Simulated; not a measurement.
# Optical spectrum of CoSI, level by level

Aim: to see which settings the spectrum of CoSI depends on, and what each costs.

Calculated with an electronic-structure code; DFT, PBE, plane-wave PAW, default files, scalar-relativistic, independent-particle optical response without local fields.

Most raw output is cut from this account.

## (1) Set-up

The cell holds 3 atoms: 1 I, 1 Co and 1 S. Its edges and angles: a = 3.550 Å, b = 3.550 Å, c = 29.125 Å, α = 90.0°, β = 90.0°, γ = 120.0°. It derives from CoSI. One layer cut from layered CoSI. Vacuum lies along c. The height across the vacuum is the one that the program set for its solve, not the one typed.

## (2) Relaxation

The structure was built or cut out here, so it is relaxed before any spectrum is computed.

This step: DFT, PBE, plane-wave PAW, default files, scalar-relativistic, relaxation.

Input file input.yaml:

```yaml
crystal:
  lattice:
    - [3.55031808, 0.0, 0.0]
    - [-1.77696866, 3.07362016, 0.0]
    - [0.0, 0.0, 18.66226539]
  atoms:
    - { symbol: I, position: [0.33589816, 0.66410184, 0.4286725] }
    - { symbol: Co, position: [0.0, 0.0, 0.51529034], spin: 2.0 }
    - { symbol: S, position: [0.66656581, 0.33343419, 0.5713275] }
  periodic: [true, true, false]
magnetization:
  spin_polarized: true
kpoints:
  mp_grid: { grid: [9, 9, 1] }
scf:
  occupations: { method: fermi_dirac, width: 0.05 }
hamiltonian:
  xc: pbe
  pseudopotentials: { kind: paw }
output:
  forces: true
  stress: true
relax:
  f_tol: 0.02
  max_steps: 50
  cell: {}
```

The run is started by

```sh
> dft run input.yaml --threads 4 --pin off --max-ram 8192MiB --backend cpu --events-out ev --progress --plain --runs-dir out
```

It took 1.9 min on 4 threads of AMD EPYC 7R43, shared host; peak memory 0.85 GiB.

With the open boundary the program solves in a cell lengthened to 29.1 Å along the normal; volumes below are of that cell.

Step by step:

| step | energy less that of the first step (eV) | largest force component (eV/Å) | volume (Å³) |
| --- | --- | --- | --- |
| 1 | 0.0000 | 0.1738 | 317.82 |
| 2 | -0.0041 | 0.1098 | 313.89 |
| 3 | -0.0046 | 0.0308 | 314.48 |
| 4 | -0.0047 | 0.0182 | 314.22 |
| 5* | -0.0045 | 0.0182 | 314.22 |

Relaxation steps marked * repeat the geometry before them on a plane-wave basis chosen anew for their cell, so energy and pressure can jump there.

The run keeps the 2 symmetry operations that it works with, so distortions that break them were not tested.

| cell as run | before | after | change |
| --- | --- | --- | --- |
| a (Å) | 3.550 | 3.530 | -0.6 % |
| b (Å) | 3.550 | 3.530 | -0.6 % |
| γ (°) | 120.03 | 120.01 | -0.0 % |

The atoms that moved most (Å, along periodic axes as changes of fractional coordinates times the final cell, across vacuum about the mean position):

| atom | dx | dy | dz | length |
| --- | --- | --- | --- | --- |
| I1 | -0.009 | 0.005 | -0.023 | 0.026 |
| S3 | 0.005 | -0.003 | 0.023 | 0.023 |
| Co2 | 0.005 | -0.003 | 0.001 | 0.005 |

The relaxed structure:

```xyz
3
Lattice="3.5297 0.0008 0.0000 -1.7660 3.0562 0.0000 0.0000 0.0000 29.1245" Properties=species:S:1:pos:R:3
I     0.0036    2.0352    7.9766
Co    0.0045   -0.0026    9.6173
S     1.7687    1.0169   10.6848
```

The relaxation ends with a largest force component of 0.018 eV/Å. The starting moments have collapsed: the run ends non-magnetic.

## (3) Spectrum

The spectrum is a sum over vertical transitions between filled and empty bands at the fixed density, so many empty bands are needed.

This step: DFT, PBE, plane-wave PAW, default files, scalar-relativistic, independent-particle optical response without local fields.

Input file input.yaml:

```yaml
crystal:
  lattice:
    - [3.529738235, 0.0007998858, 0.0]
    - [-1.7659757619, 3.0562038963, 0.0]
    - [0.0, 0.0, 29.1245309384]
  atoms:
    - { symbol: I, position: [0.3341595959, 0.6658404041, 0.2738795032] }
    - { symbol: Co, position: [0.000850196, -0.000850196, 0.3302130537] }
    - { symbol: S, position: [0.6674541781, 0.3325458219, 0.3668673026] }
  periodic: [true, true, false]
kpoints:
  mp_grid: { grid: [11, 11, 1] }
scf:
  occupations: { method: fermi_dirac, width: 0.1 }
hamiltonian:
  xc: pbe
  pseudopotentials: { kind: paw }
output:
  optics:
    e_range: [0, 12]
    de: 0.05
    sigma: 0.05
    drude_damping: 0.03
    nscf_kmesh: { grid: [21, 21, 1] }
    bands: { spectra_wanted_up_to: 12 }
```

Run time: 4.8 min. Hardware: 4 threads; peak memory 3.3 GiB; 18 min of CPU time.

Numbers from this step:

```
static polarisability along x                         : 13.32 Å
onset (0.5 % absorbance, or the direct gap if higher) : 0.7417 eV
strongest absorbance peak                             : 9.561 eV
peak absorbance                                       : 17.28 %
least direct gap on the mesh                          : 0.7417 eV
bands summed                                          : 69
spectra valid up to                                   : 19.91 eV
program's estimate of the k-sum error in Im epsilon   : 0.11 %
electrons in the f-sum                                : 18.91
```

The absorbance of the free sheet, E ∥ x or y has structure finer than the step of the table below, so its rows give means over 0.5 eV, whole bins alone (the curve runs from 0 to 12 eV). Peaks (eV: height): 0.85: 15.7, 3.35: 16.4, 7.45: 12.6, 7.85: 16.3, 8.60: 13.0, 9.55: 17.3, 10.65: 14.8.

Table of absorbance of the free sheet, E ∥ x or y by photon energy; means over each step:

| photon energy (eV) | absorbance of the free sheet, E ∥ x or y (%) |
| --- | --- |
| 0.5 | 0.115 |
| 1.0 | 9.89 |
| 1.5 | 11.2 |
| 2.0 | 8.23 |
| 2.5 | 4.56 |
| 3.0 | 5.12 |
| 3.5 | 8.89 |
| 4.0 | 5.32 |
| 4.5 | 7.02 |
| 5.0 | 6.68 |
| 5.5 | 6.60 |
| 6.0 | 6.99 |
| 6.5 | 9.67 |
| 7.0 | 7.98 |
| 7.5 | 10.0 |
| 8.0 | 12.7 |
| 8.5 | 11.5 |
| 9.0 | 12.0 |
| 9.5 | 15.7 |
| 10.0 | 13.1 |
| 10.5 | 13.4 |
| 11.0 | 12.0 |
| 11.5 | 9.58 |

## (4) Functional LDA

The cell stays as it is, so only the potential changes with the functional.

This step: DFT, LDA, plane-wave PAW, default files, scalar-relativistic, independent-particle optical response without local fields.

Changes to input.yaml since step 3:

```diff
@@ -15,3 +15,3 @@
 hamiltonian:
-  xc: pbe
+  xc: lda
   pseudopotentials: { kind: paw }
```

Wall time 5.7 min (4 threads); peak memory 3.4 GiB; 22 min of CPU time.

Numbers from this step:

- strongest absorbance peak: 9.551 eV
- peak absorbance: 18.41 %
- bands summed: 68
- spectra valid up to: 18.99 eV
- program's estimate of the k-sum error in Im epsilon: 0.07 %
- electrons in the f-sum: 18.80

The gap is so small that the smearing puts carriers across it; at a true gap they would be absent, and excitons are missing too. The Fermi-Dirac width of 0.1 eV acts as an electron temperature of 1200 K in the carriers' term.

The runs together. Absorbance of the free sheet against photon energy; read off at these points:

| photon energy (eV) | base run (%) | functional LDA (%) |
| --- | --- | --- |
| 0.00 | 0 | - |
| 0.50 | 0 | 0.797 |
| 0.85 | 15.7 | 14.3 |
| 1.00 | 7.22 | 7.04 |
| 1.50 | 10.9 | 11.0 |
| 2.00 | 7.81 | 6.59 |
| 2.50 | 0.612 | 3.74 |
| 3.00 | 4.71 | 4.47 |
| 3.35 | 16.4 | 12.8 |
| 3.50 | 8.48 | 5.68 |
| 4.00 | 5.52 | 5.85 |
| 4.50 | 5.82 | 7.21 |
| 5.00 | 5.88 | 5.66 |
| 5.50 | 6.55 | 6.25 |
| 6.00 | 6.36 | 5.84 |
| 6.50 | 9.94 | 8.84 |
| 7.00 | 7.98 | 8.25 |
| 7.50 | 11.8 | 10.5 |
| 7.80 | 13.8 | 16.4 |
| 7.85 | 16.3 | 15.4 |
| 8.00 | 12.4 | 12.2 |
| 8.50 | 11.2 | 10.5 |
| 9.00 | 13.6 | 12.5 |
| 9.50 | 16.6 | 17.1 |
| 10.00 | 12.7 | 11.7 |
| 10.50 | 13.0 | 12.7 |
| 10.65 | 14.8 | 13.9 |
| 11.00 | 11.9 | 12.5 |
| 11.50 | 9.10 | 8.94 |
| 12.00 | 7.92 | 7.79 |

The strongest peak hardly moves (9.561 to 9.551 eV), at about the same cost.

## (5) One more variant

In this try the input is made faulty on purpose, to show what that does.

This step: DFT, PBE, plane-wave PAW, default files, scalar-relativistic, independent-particle optical response without local fields.

Changes to input.yaml since step 4:

```diff
@@ -14,4 +14,5 @@
   occupations: { method: fermi_dirac, width: 0.1 }
+  max_iter: 60
 hamiltonian:
-  xc: lda
+  xc: pbe
   pseudopotentials: { kind: paw }
@@ -25 +26,2 @@
     bands: { spectra_wanted_up_to: 12 }
+    scissors: -12.0
```

Run time: 5.2 min. Hardware: 4 threads; peak memory 3.2 GiB.

The run was cut off at the time limit after its SCF cycle had converged; no result of it is taken.

The fault put into the input: a negative scissors shift larger than the direct gap (output.optics.scissors = -12.0).

The cure is to go back to the base run's input.

## (6) Spin-orbit coupling

Does spin-orbit coupling matter here? It needs spinor wave functions, so it costs several times more.

This step: DFT, PBE, plane-wave PAW, default files, with spin-orbit coupling, independent-particle optical response without local fields.

Changes to input.yaml since step 5:

```diff
@@ -14,6 +14,8 @@
   occupations: { method: fermi_dirac, width: 0.1 }
-  max_iter: 60
 hamiltonian:
   xc: pbe
-  pseudopotentials: { kind: paw }
+  pseudopotentials: { kind: paw_fr }
+magnetization:
+  noncollinear: true
+  spin_orbit: true
 output:
@@ -26,2 +28 @@
     bands: { spectra_wanted_up_to: 12 }
-    scissors: -12.0
```

It took 25 min on 4 threads; peak memory 5.8 GiB.

The run was cut off at the time limit after its SCF cycle had converged; no result of it is taken.

## (7) Outcome

| Property | Result |
| --- | --- |
| static polarisability along x | 13.3 Å |
| onset (0.5 % absorbance, or the direct gap if higher) | 0.742 eV |
| strongest absorbance peak | 9.56 eV |
| peak absorbance | 17.3 % |

**Reading.** In the base run the highest peak of the absorbance is 17.3 % of normally incident light, at 9.56 eV (E ∥ x, up to 12 eV). Excitons and phonon-assisted transitions are missing, and so are local fields; PBE gaps are as a rule too small, which pulls the onset down and the polarisability up. In the base run ε includes the program's bounded estimate of what the bands above those summed add. The run has no spin polarisation. A start with parallel moments lost them; other magnetic orders weren't tried. Spin-orbit coupling is left out of the base run although heavy atoms are present. In the base run the cell is 29.1 Å high, and the in-plane polarisability is (ε − 1) times that height over 4π; a run in another cell uses its own height. Besides steps told in other documents, this task had 2 steps that ran out of time; those not told in a step above aren't shown.

[Logs are printed without paths, hosts, clocks, repeated set-up lines and the standing remarks that a program may print on its own settings, such as how far it seeks lower states.]

[Hosts, paths, dates, database ids (printed as entryN), source tags and the programs' standing remarks are cut or masked in the printed files.]
